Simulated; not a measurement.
## One crystal, many levels of theory: PbO (Massicot)

Wanted: a ladder of band gaps for PbO (Massicot), from density functionals to G0W0.

Program: an electronic-structure code. Level of theory: density functionals, hybrids and G0W0, plane waves, PAW. Results are calculated unless marked as measured.

**The experiments to reproduce.**

- Gap 2.5 eV: literature experimental band gap; bulk crystal (literature value for beta-PbO) (quoted in “X-ray spectroscopic study of amorphous and polycrystalline PbO films, α-PbO, and β-PbO for direct conversion imaging”, 2017, pmc:5640621).

Most raw output is cut from this account.

In doubt: masses and optical values from hybrid runs of this build are listed as unsure (steps 8, 9), which bears on the screening that GW takes from such a start.

### Step 1. The starting structure

The structure is orthorhombic, space group Pbcm (No. 57). Conventional cell: a = 5.893 Å, b = 5.490 Å, c = 4.753 Å, α = 90.00°, β = 90.00°, γ = 90.00°. Nearest to Pb lie 4 O at 2.22 to 2.48 Å. Nearest to O lie 4 Pb at 2.22 to 2.48 Å. Farther neighbours and most contacts between anions are not listed.

Coordinates:

```cif
data_structure
_symmetry_space_group_name_H-M 'Pbcm'
_symmetry_Int_Tables_number 57
_cell_length_a 5.8931
_cell_length_b 5.4904
_cell_length_c 4.7528
_cell_angle_alpha 90.000
_cell_angle_beta 90.000
_cell_angle_gamma 90.000
_cell_volume 153.78
loop_
_atom_site_label
_atom_site_type_symbol
_atom_site_symmetry_multiplicity
_atom_site_Wyckoff_symbol
_atom_site_fract_x
_atom_site_fract_y
_atom_site_fract_z
_atom_site_occupancy
Pb1 Pb 4 d 0.22970 0.98840 0.25000 1
O1 O 4 d 0.86530 0.09170 0.25000 1
```

The cell and positions come from the Crystallography Open Database and are kept as given unless a step says otherwise. Spin-orbit coupling is left out unless a step names it.

The logs state that the PAW files were generated under PBE.

### Step 2. LDA on the 4×4×6 mesh

This step: DFT, LDA, plane waves, PAW; PAW set soft_1.

input.yaml reads:

```yaml
crystal:
  lattice:
    - [5.8931, 0.0, 0.0]
    - [0.0, 5.4904, 0.0]
    - [0.0, 0.0, 4.7528]
  atoms:
    - { symbol: Pb, position: [0.2297, 0.9884, 0.25] }
    - { symbol: Pb, position: [0.7703, 0.0116, 0.75] }
    - { symbol: Pb, position: [0.2297, 0.5116, 0.75] }
    - { symbol: Pb, position: [0.7703, 0.4884, 0.25] }
    - { symbol: O, position: [0.8653, 0.0917, 0.25] }
    - { symbol: O, position: [0.1347, 0.9083, 0.75] }
    - { symbol: O, position: [0.8653, 0.4083, 0.75] }
    - { symbol: O, position: [0.1347, 0.5917, 0.25] }
kpoints:
  mp_grid: { grid: [4, 4, 6] }
  band_path:
    path:
      - [0.0, 0.0, 0.0]
      - [0.5, 0.0, 0.0]
      - [0.5, 0.5, 0.0]
      - [0.0, 0.5, 0.0]
      - [0.0, 0.0, 0.5]
      - [0.5, 0.0, 0.5]
      - [0.5, 0.5, 0.5]
      - [0.0, 0.5, 0.5]
      - [0.5, 0.5, 0.35]
    npoints: 1
hamiltonian:
  xc: lda
  pseudopotentials: { kind: paw, paw: { folder: soft_1 }, xc_functional: pbe }
scf:
  occupations: { method: fixed }
  n_extra_bands: 6
output:
  eigenvalues: true
  forces: true
  stress: true
  write_density: true
  write_potential: true
  elf: true
  volumetric_format: npy
```

Run with:

```console
> dft run input.yaml --threads 2 --pin off --max-ram 92160MiB --backend cuda --events-out ev --progress --plain --runs-dir out --devices 1 --max-vram 13GiB
```

It took 5.8 s on 1 × NVIDIA H100 80GB HBM3 (shared by 6 runs) with 2 threads of AMD EPYC 7R13 (Zen 3), shared host; peak memory 0.98 GiB.

This step gave:

```yaml
pressure: -2.356 GPa
gap: 2.059 eV
valence_top_at: X
conduction_bottom_at: k = (0.500, 0.500, 0.350)
least_direct_gap: 2.331 eV
```

Over mesh and listed points the gap is 2.059 eV, from k = (0.500, 0.000, 0.000) to k = (0.500, 0.500, 0.350). The least direct gap found is 2.331 eV, at k = (0.500, 0.500, 0.350). On the 4×4×6 mesh alone the same run gives 2.072 eV, so that mesh misses an edge of LDA: 2.072 − 2.059 = +0.013 eV.

### Step 3. r2SCAN on the 4×4×6 mesh

Levels along a band path and on the mesh show where this functional puts the band edges.

This step: DFT, r2SCAN, plane waves, PAW; PAW set soft_1.

input.yaml, the sections that differ from step 2:

```yaml
kpoints:
  mp_grid: { grid: [4, 4, 6] }
  band_path:
    path:
      - [[0.0, 0.0, 0.0], [0.5, 0.0, 0.0], [0.5, 0.5, 0.0], [0.0, 0.5, 0.0], [0.0, 0.0, 0.0], [0.0, 0.0, 0.5], [0.5, 0.0, 0.5], [0.5, 0.5, 0.5], [0.0, 0.5, 0.5], [0.0, 0.0, 0.5]]
      - [[0.5, 0.0, 0.0], [0.5, 0.0, 0.5]]
      - [[0.0, 0.5, 0.0], [0.0, 0.5, 0.5]]
      - [[0.5, 0.5, 0.0], [0.5, 0.5, 0.5]]
    npoints: 10
hamiltonian:
  xc: r2scan
  pseudopotentials: { kind: paw, paw: { folder: soft_1 } }
scf:
  occupations: { method: fermi_dirac, width: 0.02 }
  n_extra_bands: 6
# crystal, output: as in step 2
```

The job ended after 15 s (1 × NVIDIA H100 80GB HBM3 (shared by 6 runs) with 2 threads; peak memory 1.3 GiB; 12 s of CPU time).

Numbers from this step:

```yaml
pressure: 1.297 GPa
filled_bands: 40
gap: 2.510 eV
valence_top_at: Γ
conduction_bottom_at: k = (0.500, 0.500, 0.350)
least_direct_gap: 2.798 eV
```

Over mesh and path the gap is 2.510 eV, from k = Γ to k = (0.500, 0.500, 0.350). The least direct gap found is 2.798 eV, at k = (0.500, 0.500, 0.350). On the 4×4×6 mesh alone the same run gives 2.525 eV, so that mesh misses an edge of r2SCAN: 2.525 − 2.510 = +0.015 eV. r2SCAN against LDA: 2.510 − 2.059 = +0.451 eV. The runs also differ in plane-wave cutoff (420 eV and 500 eV), and the valence top lies at another k point, so how much of this comes from the functional alone is not known.

### Step 4. r2SCAN+SOC on the 4×4×6 mesh

This run has two-component orbitals with spin-orbit coupling.

This step: DFT, r2SCAN with spin-orbit coupling, plane waves, PAW; PAW set soft_1.

input.yaml reads:

```yaml
crystal:
  lattice:
    - [5.8931, 0.0, 0.0]
    - [0.0, 5.4904, 0.0]
    - [0.0, 0.0, 4.7528]
  atoms:
    - { symbol: Pb, position: [0.2297, 0.9884, 0.25] }
    - { symbol: Pb, position: [0.7703, 0.0116, 0.75] }
    - { symbol: Pb, position: [0.2297, 0.5116, 0.75] }
    - { symbol: Pb, position: [0.7703, 0.4884, 0.25] }
    - { symbol: O, position: [0.8653, 0.0917, 0.25] }
    - { symbol: O, position: [0.1347, 0.9083, 0.75] }
    - { symbol: O, position: [0.8653, 0.4083, 0.75] }
    - { symbol: O, position: [0.1347, 0.5917, 0.25] }
kpoints:
  mp_grid: { grid: [4, 4, 6] }
  band_path:
    path:
      - [0.0, 0.0, 0.0]
      - [0.5, 0.0, 0.0]
      - [0.5, 0.5, 0.0]
      - [0.0, 0.5, 0.0]
      - [0.0, 0.0, 0.5]
      - [0.5, 0.0, 0.5]
      - [0.5, 0.5, 0.5]
      - [0.0, 0.5, 0.5]
      - [0.5, 0.5, 0.35]
    npoints: 1
hamiltonian:
  xc: r2scan
  pseudopotentials: { kind: paw_fr, paw: { folder: soft_1 } }
scf:
  occupations: { method: fixed }
  n_extra_bands: 12
magnetization:
  noncollinear: true
  spin_orbit: true
output:
  eigenvalues: true
  forces: true
  stress: true
```

It took 19 s on 1 × NVIDIA H100 80GB HBM3 (shared by 6 runs) with 2 threads; peak memory 1.3 GiB.

Numbers from this step:

| Property | Result |
| --- | --- |
| pressure | 1.027 GPa |
| gap | 2.386 eV |
| valence top at | Γ |
| conduction bottom at | k = (-0.500, -0.500, 0.333) |
| least direct gap | 2.675 eV |

Over mesh and listed points the gap is 2.386 eV, from k = Γ to k = (-0.500, -0.500, 0.333). The least direct gap found is 2.675 eV, at k = (-0.500, -0.500, 0.333). r2SCAN+SOC against r2SCAN: 2.386 − 2.510 = −0.124 eV. Mesh, set of files and cutoff are the same, but the conduction bottom lies at another k point, so this need not be the shift of one pair of states. The spin-orbit run sees mesh and listed points alone, so its gap is an upper bound: the coupling can move an edge off these points, and the change over the zone, its sign included where it is small, is not known.

### Step 5. HSE06 on the 4×4×4 mesh

HSE06 mixes in a quarter of exact exchange at short range.

This step: DFT, HSE06, plane waves, PAW; PAW set soft_1.

input.yaml: that of step 4 with these lines changed.

```diff
@@ -15,3 +15,3 @@
 kpoints:
-  mp_grid: { grid: [4, 4, 6] }
+  mp_grid: { grid: [4, 4, 4] }
   band_path:
@@ -29,13 +29,8 @@
 hamiltonian:
-  xc: r2scan
-  pseudopotentials: { kind: paw_fr, paw: { folder: soft_1 } }
+  xc: hse06
+  pseudopotentials: { kind: paw, paw: { folder: soft_1 } }
 scf:
   occupations: { method: fixed }
-  n_extra_bands: 12
-magnetization:
-  noncollinear: true
-  spin_orbit: true
+  n_extra_bands: 6
 output:
   eigenvalues: true
-  forces: true
-  stress: true
```

It took 51 s on 1 × NVIDIA H100 80GB HBM3 (shared by 6 runs) with 2 threads; peak memory 1.8 GiB.

Numbers from this step:

* gap: 3.006 eV
* valence top at: Γ
* conduction bottom at: k = (0.500, 0.500, 0.350)
* least direct gap: 3.312 eV
* exact-exchange fraction: 0.25

Over mesh and listed points the gap is 3.006 eV, from k = Γ to k = (0.500, 0.500, 0.350). The least direct gap found is 3.312 eV, at k = (0.500, 0.500, 0.350). On the 4×4×4 mesh alone the same run gives 3.310 eV, so that mesh misses an edge of HSE06: 3.310 − 3.006 = +0.304 eV. HSE06 against LDA: 3.006 − 2.059 = +0.947 eV. The runs also differ in mesh (4×4×6 and 4×4×4), and the valence top lies at another k point, so how much of this comes from the functional alone is not known.

### Step 6. PBE0 on the 4×4×4 mesh

PBE0 mixes in a quarter of exact exchange at all distances.

This step: DFT, PBE0, plane waves, PAW; PAW set soft_1.

input.yaml: that of step 5 with these lines changed.

```diff
@@ -29,3 +29,3 @@
 hamiltonian:
-  xc: hse06
+  xc: pbe0
   pseudopotentials: { kind: paw, paw: { folder: soft_1 } }
```

Elapsed: 52 s, on 1 × NVIDIA H100 80GB HBM3 (shared by 6 runs) with 2 threads; peak memory 1.8 GiB.

Numbers from this step:

- gap: 3.672 eV
- valence top at: Γ
- conduction bottom at: k = (0.500, 0.500, 0.350)
- least direct gap: 3.958 eV
- exact-exchange fraction: 0.25

Over mesh and listed points the gap is 3.672 eV, from k = Γ to k = (0.500, 0.500, 0.350). The least direct gap found is 3.958 eV, at k = (0.500, 0.500, 0.350). On the 4×4×4 mesh alone the same run gives 3.993 eV, so that mesh misses an edge of PBE0: 3.993 − 3.672 = +0.321 eV. PBE0 against HSE06: 3.672 − 3.006 = +0.666 eV, with the same mesh, files and cutoff, and both edges at the same k points.

### Step 7. G0W0@r2SCAN, 4×4×4 mesh, 987 empty bands, screening to 200 eV, PAW set soft_1 files

G0W0 replaces the xc potential by a self-energy built once from the orbitals of the start. Levels are corrected in the window of bands that the input names, at points of the mesh.

This step: G0W0 on r2SCAN, plane waves, PAW; PAW set soft_1.

input.yaml: that of step 6 with these lines changed.

```diff
@@ -16,16 +16,4 @@
   mp_grid: { grid: [4, 4, 4] }
-  band_path:
-    path:
-      - [0.0, 0.0, 0.0]
-      - [0.5, 0.0, 0.0]
-      - [0.5, 0.5, 0.0]
-      - [0.0, 0.5, 0.0]
-      - [0.0, 0.0, 0.5]
-      - [0.5, 0.0, 0.5]
-      - [0.5, 0.5, 0.5]
-      - [0.0, 0.5, 0.5]
-      - [0.5, 0.5, 0.35]
-    npoints: 1
 hamiltonian:
-  xc: pbe0
+  xc: r2scan
   pseudopotentials: { kind: paw, paw: { folder: soft_1 } }
@@ -33,4 +21,7 @@
   occupations: { method: fixed }
-  n_extra_bands: 6
-output:
-  eigenvalues: true
+gw:
+  n_empty_bands: 987
+  ecut_chi: 200.0
+  qp_bands: [v2, c2]
+  qp_kpoints: band_edges
+  screening: { model: contour_deformation }
```

It took 4.2 min on 1 × NVIDIA H100 80GB HBM3 (shared by 6 runs) with 2 threads; peak memory 6.5 GiB; 7.2 min of CPU time.

Numbers from this step:

* bands summed: 1027
* RPA ε∞ on this mesh (eigenvalues): 5.274, 5.465, 5.728
* plane waves in the screening matrix: 983
* G0W0 gap over the corrected points: 3.326 eV
* k of the valence top: 0, 0, 0
* k of the conduction bottom: -0.5, -0.5, 0.25
* starting gap on the mesh: 2.805 eV
* Z at the valence top: 0.7481
* Z at the conduction bottom: 0.8120
* least direct G0W0 gap over the corrected points: 3.655 eV

Over 24 of 27 irreducible mesh points the G0W0 gap is 3.326 eV, from k = Γ to k = (-0.500, -0.500, 0.250). The r2SCAN gap of this run on the mesh is 2.805 eV. The two states that bound the G0W0 gap lie that far apart at the start, so the correction of the gap is 3.326 − 2.805 = +0.521 eV.

### Step 8. G0W0@HSE06, 4×4×4 mesh, 459 empty bands, screening to 120 eV, PAW set soft_1 files

This step: G0W0 on HSE06, plane waves, PAW; PAW set soft_1.

input.yaml: that of step 7 with these lines changed.

```diff
@@ -17,3 +17,3 @@
 hamiltonian:
-  xc: r2scan
+  xc: hse06
   pseudopotentials: { kind: paw, paw: { folder: soft_1 } }
@@ -22,4 +22,4 @@
 gw:
-  n_empty_bands: 987
-  ecut_chi: 200.0
+  n_empty_bands: 459
+  ecut_chi: 120
   qp_bands: [v2, c2]
```

Elapsed: 3.5 min, on 1 × NVIDIA H100 80GB HBM3 (shared by 6 runs) with 2 threads; peak memory 3.2 GiB.

Numbers from this step:

```
bands summed                                    : 499
RPA ε∞ on this mesh (eigenvalues)               : 4.787, 4.917, 5.131
plane waves in the screening matrix             : 463
G0W0 gap over the corrected points              : 3.413 eV
k of the valence top                            : 0, 0, 0
k of the conduction bottom                      : -0.5, -0.5, 0.25
starting gap on the mesh                        : 3.310 eV
Z at the valence top                            : 0.7731
Z at the conduction bottom                      : 0.8271
least direct G0W0 gap over the corrected points : 3.821 eV
```

Over 26 of 27 irreducible mesh points the G0W0 gap is 3.413 eV, from k = Γ to k = (-0.500, -0.500, 0.250). The HSE06 gap of this run on the mesh is 3.310 eV. The two states that bound the G0W0 gap lie that far apart at the start, so the correction of the gap is 3.413 − 3.310 = +0.103 eV. G0W0@HSE06 against G0W0@r2SCAN with 499 bands (a further run, in the table below): 3.413 − 3.178 = +0.235 eV. The runs also differ in plane-wave cutoff (500 eV and 420 eV), so how much of this comes from the start alone is not known.

### Step 9. G0W0@PBE0, 4×4×4 mesh, 459 empty bands, screening to 120 eV, PAW set soft_1 files

This step: G0W0 on PBE0, plane waves, PAW; PAW set soft_1.

input.yaml: that of step 8 with these lines changed.

```diff
@@ -17,3 +17,3 @@
 hamiltonian:
-  xc: hse06
+  xc: pbe0
   pseudopotentials: { kind: paw, paw: { folder: soft_1 } }
```

The job ended after 3.9 min (1 × NVIDIA H100 80GB HBM3 (shared by 6 runs) with 2 threads; peak memory 3.2 GiB).

Numbers from this step:

- bands summed: 499
- RPA ε∞ on this mesh (eigenvalues): 4.398, 4.529, 4.711
- plane waves in the screening matrix: 463
- G0W0 gap over the corrected points: 3.604 eV
- k of the valence top: 0, 0, 0
- k of the conduction bottom: -0.5, -0.5, 0.25
- starting gap on the mesh: 3.993 eV
- Z at the valence top: 0.7875
- Z at the conduction bottom: 0.8386
- least direct G0W0 gap over the corrected points: 4.021 eV

Over 26 of 27 irreducible mesh points the G0W0 gap is 3.604 eV, from k = Γ to k = (-0.500, -0.500, 0.250). The PBE0 gap of this run on the mesh is 3.993 eV. The two states that bound the G0W0 gap lie that far apart at the start, so the correction of the gap is 3.604 − 3.993 = −0.389 eV. G0W0@PBE0 against G0W0@HSE06 with 499 bands: 3.604 − 3.413 = +0.191 eV, with the same mesh, files and cutoffs, and both edges at the same k points.

(Continued in part 2 of 2.)

[Paths, hosts, dates, memory and timing lines, banners, echoed tables and standing remarks are left out of the program output.]

[Logs are printed without paths, hosts, clocks, repeated set-up lines and the standing remarks that a program may print on its own settings, such as how far it seeks lower states.]

[Runs of the session that timed out or met a known fault of the program may be left out.]

[Cells called generated may have been cut or substituted from an entry of the Crystallography Open Database or the Materials Project.]

[Hosts, paths, dates, database ids (printed as entryN), source tags and the programs' standing remarks are cut or masked in the printed files.]

[Where an RPA ε∞ is given, it is that of the G0W0 mesh and is not shown converged in it. Names of k-points follow the symmetry that the program found, which can be lower than the space group named. Band edges on a path are those of the sampled points; other points can move an edge, and change direct to indirect where valleys lie close.]

[Hybrid gaps are those of their k-mesh and are not shown converged in it.]
